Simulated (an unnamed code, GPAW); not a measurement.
## Accuracy in the optics of CuSe (model structure)

How far do the settings move the optical read-outs of CuSe (model structure)? The structure is a model built here, which may or may not match a known phase. The cell is first relaxed with the unnamed code.

Calculated with GPAW 26.7.0; DFT, revPBE, plane-wave PAW (GPAW data sets), scalar-relativistic, RPA, optical limit.

## Step 1: The structure

The cell holds 4 atoms: 2 Se and 2 Cu. Its edges and angles: a = 3.846 Å, b = 2.966 Å, c = 31.089 Å, α = 90.0°, β = 90.0°, γ = 90.0°. All Te replaced by Se in a single layer of CuTe. Vacuum lies along c. The height across the vacuum is the one that the program set for its solve, not the one typed.

As a file:

```cif
data_structure
_symmetry_space_group_name_H-M 'P 1'
_symmetry_Int_Tables_number 1
_cell_length_a 3.8465
_cell_length_b 2.9657
_cell_length_c 31.0893
_cell_angle_alpha 90.000
_cell_angle_beta 90.000
_cell_angle_gamma 90.000
_cell_volume 354.65
loop_
_atom_site_label
_atom_site_type_symbol
_atom_site_fract_x
_atom_site_fract_y
_atom_site_fract_z
_atom_site_occupancy
Se1 Se 0.00000 0.00000 0.26106 1
Se2 Se 0.50000 0.50000 0.37830 1
Cu3 Cu 0.50000 0.00000 0.30973 1
Cu4 Cu 0.00000 0.50000 0.32963 1
```

## Step 2: Relaxation

Spectra hang on bond lengths, so the cell is first brought to its minimum.

This step: DFT, revPBE, plane-wave PAW, default files, scalar-relativistic, relaxation (unnamed code).

The input, input.yaml:

```yaml
crystal:
  lattice:
    - [3.84648, 0.0, 0.0]
    - [0.0, 2.9657, 0.0]
    - [0.0, 0.0, 19.8772744]
  atoms:
    - { symbol: Se, position: [0.0, 0.0, 0.40832149] }
    - { symbol: Se, position: [0.5, 0.5, 0.59167851] }
    - { symbol: Cu, position: [0.5, 0.0, 0.48444064] }
    - { symbol: Cu, position: [0.0, 0.5, 0.51555936] }
  periodic: [true, true, false]
kpoints:
  mp_grid: { grid: [6, 8, 1] }
scf:
  occupations: { method: fermi_dirac, width: 0.05 }
hamiltonian:
  xc: revpbe
output:
  forces: true
  stress: true
  write_density: true
  write_potential: true
  elf: true
  volumetric_format: npy
relax:
  f_tol: 0.02
  max_steps: 50
  cell: {}
```

On the command line:

```
dft run input.yaml --threads 1 --pin off --max-ram 4096MiB --backend cpu --events-out ev --progress --plain --runs-dir out
```

Numbers of over 12 decimals in the logs are rounded to 6 here.

Log:

```text
[...]
F+E_penalty+E_count = -24204.89082128 eV   max|allowed force component| = 2.580e-3 eV/Å   (the final SCF, on the basis selected at the relaxed cell)
  cell:  # Å, volume = 360.0802 Å³
    - [3.998713, 0.0, 0.0]
    - [0.0, 2.896466, 0.0]
    - [0.0, 0.0, 31.089276]
  atoms:
    - { symbol: Se, position: [0.0, 0.0, 0.260661] }
    - { symbol: Se, position: [0.500000, 0.500000, 0.378701] }
    - { symbol: Cu, position: [0.500000, 0.0, 0.305527] }
    - { symbol: Cu, position: [0.0, 0.500000, 0.333834] }
[key lines of the parts left out:]
SCF converged after 12 iterations
Free energy (F): -24204.890821 eV
Fermi energy:    -5.065635 eV
P = ½ c Tr σ = -0.0280 N/m
```

Wall time 2 min (1 thread of Arm Neoverse V2, shared host); peak memory 0.64 GiB.

With the open boundary the program solves in a cell lengthened to 31.1 Å along the normal; volumes below are of that cell.

The steps of the relaxation:

| step | energy less that of the first step (eV) | largest force component (eV/Å) | volume (Å³) |
| --- | --- | --- | --- |
| 1 | 0.0000 | 0.3700 | 354.65 |
| 2 | -0.0496 | 0.2961 | 358.79 |
| 3 | -0.0923 | 0.0909 | 362.10 |
| 4 | -0.0948 | 0.0466 | 362.66 |
| 5 | -0.0959 | 0.0143 | 361.91 |
| 6 | -0.0964 | 0.0025 | 360.08 |
| 7* | -0.0968 | 0.0026 | 360.08 |

Relaxation steps marked * repeat the geometry before them on a plane-wave basis chosen anew for their cell, so energy and pressure can jump there.

Forces are held to the 8 operations that the run works with; a distortion that breaks them can't arise in this run.

| cell as run | before | after | change |
| --- | --- | --- | --- |
| a (Å) | 3.846 | 3.999 | +4.0 % |
| b (Å) | 2.966 | 2.896 | -2.3 % |

The atoms that moved most (Å, along periodic axes as changes of fractional coordinates times the final cell, across vacuum about the mean position):

| atom | dx | dy | dz | length |
| --- | --- | --- | --- | --- |
| Cu3 | 0.000 | 0.000 | -0.131 | 0.131 |
| Cu4 | 0.000 | 0.000 | 0.131 | 0.131 |
| Se2 | 0.000 | 0.000 | 0.013 | 0.013 |
| Se1 | 0.000 | 0.000 | -0.013 | 0.013 |

The relaxed structure:

```cif
data_structure
_symmetry_space_group_name_H-M 'P 1'
_symmetry_Int_Tables_number 1
_cell_length_a 3.9987
_cell_length_b 2.8965
_cell_length_c 31.0893
_cell_angle_alpha 90.000
_cell_angle_beta 90.000
_cell_angle_gamma 90.000
_cell_volume 360.08
loop_
_atom_site_label
_atom_site_type_symbol
_atom_site_fract_x
_atom_site_fract_y
_atom_site_fract_z
_atom_site_occupancy
Se1 Se 0.00000 0.00000 0.26066 1
Se2 Se 0.50000 0.50000 0.37870 1
Cu3 Cu 0.50000 0.00000 0.30553 1
Cu4 Cu 0.00000 0.50000 0.33383 1
```

The relaxation ends with a largest force component of 0.0026 eV/Å.

## Step 3: Ground state

The self-consistent density comes first; it also tells whether there is a gap, which decides the occupations and the need for a Drude term.

This step: DFT, revPBE, plane-wave PAW (GPAW data sets), scalar-relativistic, ground state (GPAW 26.7.0).

The cell differs from the one that the last finished run ended in (c 31.089 → 19.877 Å).

The input, gs.py:

```python
from ase import Atoms
from ase.dft.bandgap import bandgap
from gpaw import GPAW, PW, FermiDirac

atoms = Atoms(['Se', 'Se', 'Cu', 'Cu'],
              cell=[[3.998712986700, 0.000000000000, 0.000000000000],
                    [0.000000000000, 2.896465564900, 0.000000000000],
                    [0.000000000000, 0.000000000000, 19.877274400000]],
              scaled_positions=[[0.000000000000, 0.000000000000, 0.407689071900],
                                [0.500000000000, 0.500000000000, 0.592310928100],
                                [0.500000000000, 0.000000000000, 0.477862502100],
                                [0.000000000000, 0.500000000000, 0.522137497900]],
              pbc=[True, True, False])
atoms.calc = GPAW(mode=PW(450), xc='revPBE', kpts={'size': (6, 8, 1), 'gamma': True},
                  occupations=FermiDirac(0.05), maxiter=150, txt='gs.txt')
print('energy (eV)', atoms.get_potential_energy())
print('Fermi level (eV)', atoms.calc.get_fermi_level())
print('valence electrons', atoms.calc.get_number_of_electrons())
print('gap (eV)', bandgap(atoms.calc, output=None)[0])
print('direct gap (eV)', bandgap(atoms.calc, direct=True, output=None)[0])
atoms.calc.write('gs.gpw')
```

On the command line:

```
OMP_NUM_THREADS=1 python gs.py
```

Log:

```text
__  _  _
 | _ |_)|_||  |
 |__||  | ||/\| - 26.7.0

Versions:
  Python: 3.12.14
  ASE:    3.29.0
  Numpy:  2.5.5
  Scipy:  1.18.1
  Libxc:  7.0.0

Input parameters:
  mode=PW(ecut=450.000000),
  kpts=MonkhorstPack(size=(6, 8, 1), gamma=True),
  maxiter=150,
  occupations=Occupations(name='fermi-dirac', width=0.05, fixmagmom=False),
  xc=XC(name='revPBE')

Diagonalizing LCAO Hamiltonian
Converting LCAO to pw mode
[...]
|        ... |               |           |
|          7 |        -4.169 |     2.000 |
|          8 |        -3.829 |     2.000 |
[...]
|         22 |         3.707 |     0.000 |
|        ... |               |           |
|         24 |         4.419 |     0.000 |

No gap
No difference between direct/indirect transitions
vacuum-level: 3.605  # V

--- standard output ---
energy (eV) -13.238388
Fermi level (eV) -1.479706
valence electrons 34.0
gap (eV) 0.0
direct gap (eV) 0.0
[key lines of the parts left out:]
Converged in 13 steps
Free energy:     -13.247155
dipole moment: (-23.312598, -16.886471, 0.000138)  # |e|*Ang
```

Numbers from this step:

- energy: -13.24 eV
- Fermi energy: -1.480 eV
- electrons: 34

There are states at the Fermi level within the smearing, so the occupations stay smeared and the carriers get a Drude term.

## Step 4: Bands for the response

At the fixed density, many empty bands are solved on the mesh of the response, since the spectrum sums over them.

This step: DFT, revPBE, plane-wave PAW (GPAW data sets), scalar-relativistic, bands at fixed density (GPAW 26.7.0).

The input, nscf.py:

```python
from ase.dft.bandgap import bandgap
from gpaw import GPAW, FermiDirac

calc = GPAW('gs.gpw').fixed_density(kpts={'size': (20, 26, 1), 'gamma': True}, nbands=65, convergence={'bands': 59},
                                    occupations=FermiDirac(0.05), txt='nscf.txt')
print('gap (eV)', bandgap(calc, output=None)[0])
print('direct gap (eV)', bandgap(calc, direct=True, output=None)[0])
print('top band over the Fermi level (eV)', min(calc.get_eigenvalues(kpt=k)[58] for k in range(len(calc.get_ibz_k_points()))) - calc.get_fermi_level())
calc.write('full.gpw', mode='all')
```

On the command line:

```
OMP_NUM_THREADS=1 python nscf.py
```

Log:

```text
Diagonalizing LCAO Hamiltonian
Converting LCAO to pw mode
convergence criteria:
- Maximum integral of absolute [eigenst]ate change: 4e-08 eV^2 / valence electron
maximum number of iterations: 150

SCF iterations
|iter     |      energy | eigst |  dens |
|iter:   1||             | +3.39 |       |
|iter:   2||             | +2.06 |       |
|iter:   3||             | +1.06 |       |
[...]
|iter:  13||             | -6.60 |       |
|iter:  14||             | -7.15 |       |
|iter:  15||             | -7.57c|       |
SCF steps: 15
  __  _  _
 | _ |_)|_||  |
 |__||  | ||/\| - 26.7.0

Versions:
  Python: 3.12.14
  ASE:    3.29.0
  Numpy:  2.5.5
  Scipy:  1.18.1
  Libxc:  7.0.0

Input parameters:
  mode=PW(ecut=450.000000),
  convergence={'bands': 59},
  gpts=array([20, 15, 98]),
  kpts=MonkhorstPack(size=(20, 26, 1), gamma=True),
  maxiter=150,
  nbands=65,
  occupations=Occupations(name='fermi-dirac', width=0.05, fixmagmom=False),
  parallel={},
  xc=XC(name='revPBE')

--- standard output ---
gap (eV) 0.0
direct gap (eV) 0.0
top band over the Fermi level (eV) 18.103496
```

## Step 5: Dielectric function, RPA

Transitions between filled and empty bands, summed over the zone, give the optical response, so mesh, band count and broadening shape it.

The induced potential is part of this response.

This step: DFT, revPBE, plane-wave PAW (GPAW data sets), scalar-relativistic, RPA, optical limit (GPAW 26.7.0).

The input, df.py:

```python
from gpaw.response.df import DielectricFunction

df = DielectricFunction('full.gpw', frequencies={'type': 'nonlinear', 'domega0': 0.03, 'omega2': 8},
                        ecut=50,
                        eta=0.2,
                        nbands=59,
                        truncation='2D',
                        rate=0.2,
                        txt='df.txt')
for direction in ['x', 'y', 'z']:
    df.get_polarizability(xc='RPA', direction=direction, filename=f'df_{direction}.csv')
```

On the command line:

```
OMP_NUM_THREADS=1 python df.py
```

Log:

```text
Using integrator: PointIntegrator
NonLinearFrequencyDescriptor(from 0.000 to 35.755 eV, 419 points)
Nonperiodic BCs:  [False False  True]
Using integrator: PointIntegrator
NonLinearFrequencyDescriptor(from 0.000 to 35.755 eV, 419 points)
Nonperiodic BCs:  [False False  True]
Using integrator: PointIntegrator

Calculating chi0 body with:
    Ground state adapter containing:
    Number of spins: 1
    Number of kpoints: 520
    Number of irreducible kpoints: 154
    Number of completely occupied states: 14
    Number of partially occupied states: 18

[...]
Integral kind: spectral function wings

Calculating drude chi0 with:
    Number of frequency points:419
    Plasma frequency decay rate: 0.2 eV

    Ground state adapter containing:
    Number of spins: 1
    Number of kpoints: 520
    Number of irreducible kpoints: 154
    Number of completely occupied states: 14
    Number of partially occupied states: 18

Symmetries of q_c:
    Direct symmetries (Uq -> q): 4
    Indirect symmetries (TUq -> q): 4
In total 8 allowed symmetries.

154 groups of equivalent kpoints. 70.384615% reduction.

Integral kind: intraband
Plasma frequency:
[[2.42+0.j 0.  +0.j 0.  +0.j]
 [0.  +0.j 4.74-0.j 0.  +0.j]
 [0.  +0.j 0.  +0.j 0.  -0.j]]
```

This step gave:

```
strongest absorbance peak : 7.258 eV
peak absorbance           : 14.21 %
```

Table of absorbance of the free sheet by photon energy; read off at these points:

| photon energy (eV) | E ∥ x (%) | E ∥ y (%) |
| --- | --- | --- |
| 1.00 | 2.80 | 10.1 |
| 1.50 | 2.07 | 6.02 |
| 2.00 | 3.10 | 4.23 |
| 2.10 | 3.16 | 4.04 |
| 2.50 | 2.58 | 4.17 |
| 3.00 | 1.99 | 7.76 |
| 3.50 | 2.21 | 10.0 |
| 4.00 | 4.31 | 10.3 |
| 4.29 | 7.07 | 11.1 |
| 4.50 | 8.28 | 9.89 |
| 5.00 | 12.8 | 6.28 |
| 5.50 | 11.5 | 8.56 |
| 5.82 | 12.2 | 10.1 |
| 6.00 | 12.1 | 9.26 |
| 6.50 | 12.6 | 6.56 |
| 7.00 | 13.5 | 7.89 |
| 7.27 | 14.2 | 7.32 |
| 7.50 | 12.6 | 7.15 |
| 8.00 | 8.73 | 6.66 |
| 8.50 | 8.75 | 5.55 |
| 9.00 | 8.08 | 5.12 |
| 9.50 | 6.84 | 4.22 |
| 10.00 | 7.17 | 4.21 |
| 10.50 | 7.09 | 4.69 |
| 11.00 | 6.82 | 4.69 |
| 11.50 | 6.18 | 4.30 |
| 12.00 | 5.83 | 4.56 |
| 12.50 | 5.82 | 4.66 |
| 13.00 | 5.83 | 4.63 |
| 13.50 | 5.59 | 4.49 |
| 14.00 | 5.28 | 5.00 |
| 14.50 | 5.29 | 4.56 |
| 15.00 | 4.85 | 3.98 |
| 15.50 | 4.74 | 4.13 |
| 16.00 | 4.27 | 3.97 |
| 16.50 | 4.14 | 3.88 |
| 17.00 | 3.96 | 4.11 |
| 17.50 | 4.10 | 5.14 |
| 18.00 | 3.98 | 4.69 |

## Step 6: Tetrahedron sum

Tetrahedron integration interpolates energies linearly between mesh points.

Changes to df.py since step 5:

```diff
@@ -7,5 +7,6 @@
                         truncation='2D',
+                        integrationmode='tetrahedron integration',
                         rate=0.2,
                         txt='df.txt')
-for direction in ['x', 'y', 'z']:
+for direction in ['x']:
     df.get_polarizability(xc='RPA', direction=direction, filename=f'df_{direction}.csv')
```

On the command line:

```
OMP_NUM_THREADS=1 python df.py
```

Log:

```text
Using integrator: TetrahedronIntegrator
NonLinearFrequencyDescriptor(from 0.000 to 35.755 eV, 419 points)
Nonperiodic BCs:  [False False  True]
Using integrator: TetrahedronIntegrator
NonLinearFrequencyDescriptor(from 0.000 to 35.755 eV, 419 points)
Nonperiodic BCs:  [False False  True]
Using integrator: TetrahedronIntegrator

Calculating chi0 body with:
    Ground state adapter containing:
    Number of spins: 1
    Number of kpoints: 520
    Number of irreducible kpoints: 154
    Number of completely occupied states: 14
    Number of partially occupied states: 18

[...]
In total 8 allowed symmetries.

154 groups of equivalent kpoints. 70.384615% reduction.

Calculating drude chi0 with:
    Number of frequency points:419
    Plasma frequency decay rate: 0.2 eV

    Ground state adapter containing:
    Number of spins: 1
    Number of kpoints: 520
    Number of irreducible kpoints: 154
    Number of completely occupied states: 14
    Number of partially occupied states: 18

Symmetries of q_c:
    Direct symmetries (Uq -> q): 4
    Indirect symmetries (TUq -> q): 4
In total 8 allowed symmetries.

154 groups of equivalent kpoints. 70.384615% reduction.

Plasma frequency:
[[2.5 +0.j 0.  +0.j 0.  +0.j]
 [0.  +0.j 4.55+0.j 0.  +0.j]
 [0.  +0.j 0.  +0.j 0.  +0.j]]
```

This step gave:

- strongest absorbance peak: 7.213 eV
- peak absorbance: 14.51 %

The tetrahedron sum gives smoother curves; where it departs from the point sum, at least one of the two isn't converged on this mesh.

The runs together. Absorbance of the free sheet against photon energy; read off at these points:

| photon energy (eV) | base run (%) | tetrahedron sum (%) |
| --- | --- | --- |
| 1.00 | 2.80 | 3.08 |
| 1.50 | 2.07 | 2.22 |
| 2.00 | 3.10 | 3.08 |
| 2.10 | 3.16 | 3.17 |
| 2.50 | 2.58 | 2.59 |
| 3.00 | 1.99 | 2.11 |
| 3.50 | 2.21 | 2.27 |
| 4.00 | 4.31 | 4.15 |
| 4.50 | 8.28 | 8.25 |
| 5.00 | 12.8 | 12.3 |
| 5.50 | 11.5 | 11.5 |
| 6.00 | 12.1 | 12.0 |
| 6.50 | 12.6 | 12.7 |
| 7.00 | 13.5 | 13.6 |
| 7.21 | 14.1 | 14.5 |
| 7.27 | 14.2 | 14.4 |
| 7.50 | 12.6 | 12.2 |
| 8.00 | 8.73 | 8.96 |
| 8.50 | 8.75 | 8.61 |
| 9.00 | 8.08 | 8.09 |
| 9.50 | 6.84 | 6.81 |
| 10.00 | 7.17 | 7.18 |
| 10.50 | 7.09 | 7.14 |
| 11.00 | 6.82 | 6.82 |
| 11.50 | 6.18 | 6.21 |
| 12.00 | 5.83 | 5.81 |
| 12.50 | 5.82 | 5.86 |
| 13.00 | 5.83 | 5.93 |
| 13.50 | 5.59 | 5.60 |
| 14.00 | 5.28 | 5.33 |
| 14.50 | 5.29 | 5.33 |
| 15.00 | 4.85 | 4.77 |
| 15.50 | 4.74 | 4.74 |
| 16.00 | 4.27 | 4.22 |
| 16.50 | 4.14 | 4.13 |
| 17.00 | 3.96 | 4.03 |
| 17.50 | 4.10 | 4.15 |
| 18.00 | 3.98 | 3.96 |

The strongest peak goes from 7.26 to 7.21 eV.

## Step 7: Carrier damping, 0.01 eV

The carriers' scattering rate is a typed number in the Drude term.

Changes to df.py since step 6:

```diff
@@ -7,4 +7,3 @@
                         truncation='2D',
-                        integrationmode='tetrahedron integration',
-                        rate=0.2,
+                        rate=0.01,
                         txt='df.txt')
```

On the command line:

```
OMP_NUM_THREADS=1 python df.py
```

Log:

```text
Using integrator: PointIntegrator
NonLinearFrequencyDescriptor(from 0.000 to 35.755 eV, 419 points)
Nonperiodic BCs:  [False False  True]
Using integrator: PointIntegrator
NonLinearFrequencyDescriptor(from 0.000 to 35.755 eV, 419 points)
Nonperiodic BCs:  [False False  True]
Using integrator: PointIntegrator

Calculating chi0 body with:
    Ground state adapter containing:
    Number of spins: 1
    Number of kpoints: 520
    Number of irreducible kpoints: 154
    Number of completely occupied states: 14
    Number of partially occupied states: 18

[...]
Integral kind: spectral function wings

Calculating drude chi0 with:
    Number of frequency points:419
    Plasma frequency decay rate: 0.01 eV

    Ground state adapter containing:
    Number of spins: 1
    Number of kpoints: 520
    Number of irreducible kpoints: 154
    Number of completely occupied states: 14
    Number of partially occupied states: 18

Symmetries of q_c:
    Direct symmetries (Uq -> q): 4
    Indirect symmetries (TUq -> q): 4
In total 8 allowed symmetries.

154 groups of equivalent kpoints. 70.384615% reduction.

Integral kind: intraband
Plasma frequency:
[[2.42+0.j 0.  +0.j 0.  +0.j]
 [0.  +0.j 4.74-0.j 0.  +0.j]
 [0.  +0.j 0.  +0.j 0.  -0.j]]
```

This step gave:

| Property | Result |
| --- | --- |
| strongest absorbance peak | 7.258 eV |
| peak absorbance | 14.18 % |

The runs together. Absorbance of the free sheet against photon energy; read off at these points:

| photon energy (eV) | base run (%) | carrier damping, 0.01 eV (%) |
| --- | --- | --- |
| 1.00 | 2.80 | 0.804 |
| 1.50 | 2.07 | 1.13 |
| 2.00 | 3.10 | 2.58 |
| 2.10 | 3.16 | 2.69 |
| 2.50 | 2.58 | 2.24 |
| 3.00 | 1.99 | 1.76 |
| 3.50 | 2.21 | 2.03 |
| 4.00 | 4.31 | 4.18 |
| 4.50 | 8.28 | 8.18 |
| 5.00 | 12.8 | 12.7 |
| 5.50 | 11.5 | 11.4 |
| 6.00 | 12.1 | 12.0 |
| 6.50 | 12.6 | 12.5 |
| 7.00 | 13.5 | 13.5 |
| 7.27 | 14.2 | 14.2 |
| 7.50 | 12.6 | 12.6 |
| 8.00 | 8.73 | 8.70 |
| 8.50 | 8.75 | 8.73 |
| 9.00 | 8.08 | 8.06 |
| 9.50 | 6.84 | 6.82 |
| 10.00 | 7.17 | 7.15 |
| 10.50 | 7.09 | 7.07 |
| 11.00 | 6.82 | 6.81 |
| 11.50 | 6.18 | 6.17 |
| 12.00 | 5.83 | 5.81 |
| 12.50 | 5.82 | 5.81 |
| 13.00 | 5.83 | 5.82 |
| 13.50 | 5.59 | 5.58 |
| 14.00 | 5.28 | 5.26 |
| 14.50 | 5.29 | 5.28 |
| 15.00 | 4.85 | 4.84 |
| 15.50 | 4.74 | 4.73 |
| 16.00 | 4.27 | 4.26 |
| 16.50 | 4.14 | 4.13 |
| 17.00 | 3.96 | 3.96 |
| 17.50 | 4.10 | 4.10 |
| 18.00 | 3.98 | 3.97 |

The strongest peak stays at 7.26 eV.

(Continued in part 2 of 2.)

[Machine, clock and banner lines and Python warnings are left out of the logs.]

[Logs are printed without paths, hosts, clocks, repeated set-up lines and the standing remarks that a program may print on its own settings, such as how far it seeks lower states.]

[Hosts, paths, dates, database ids (printed as entryN), source tags and the programs' standing remarks are cut or masked in the printed files.]
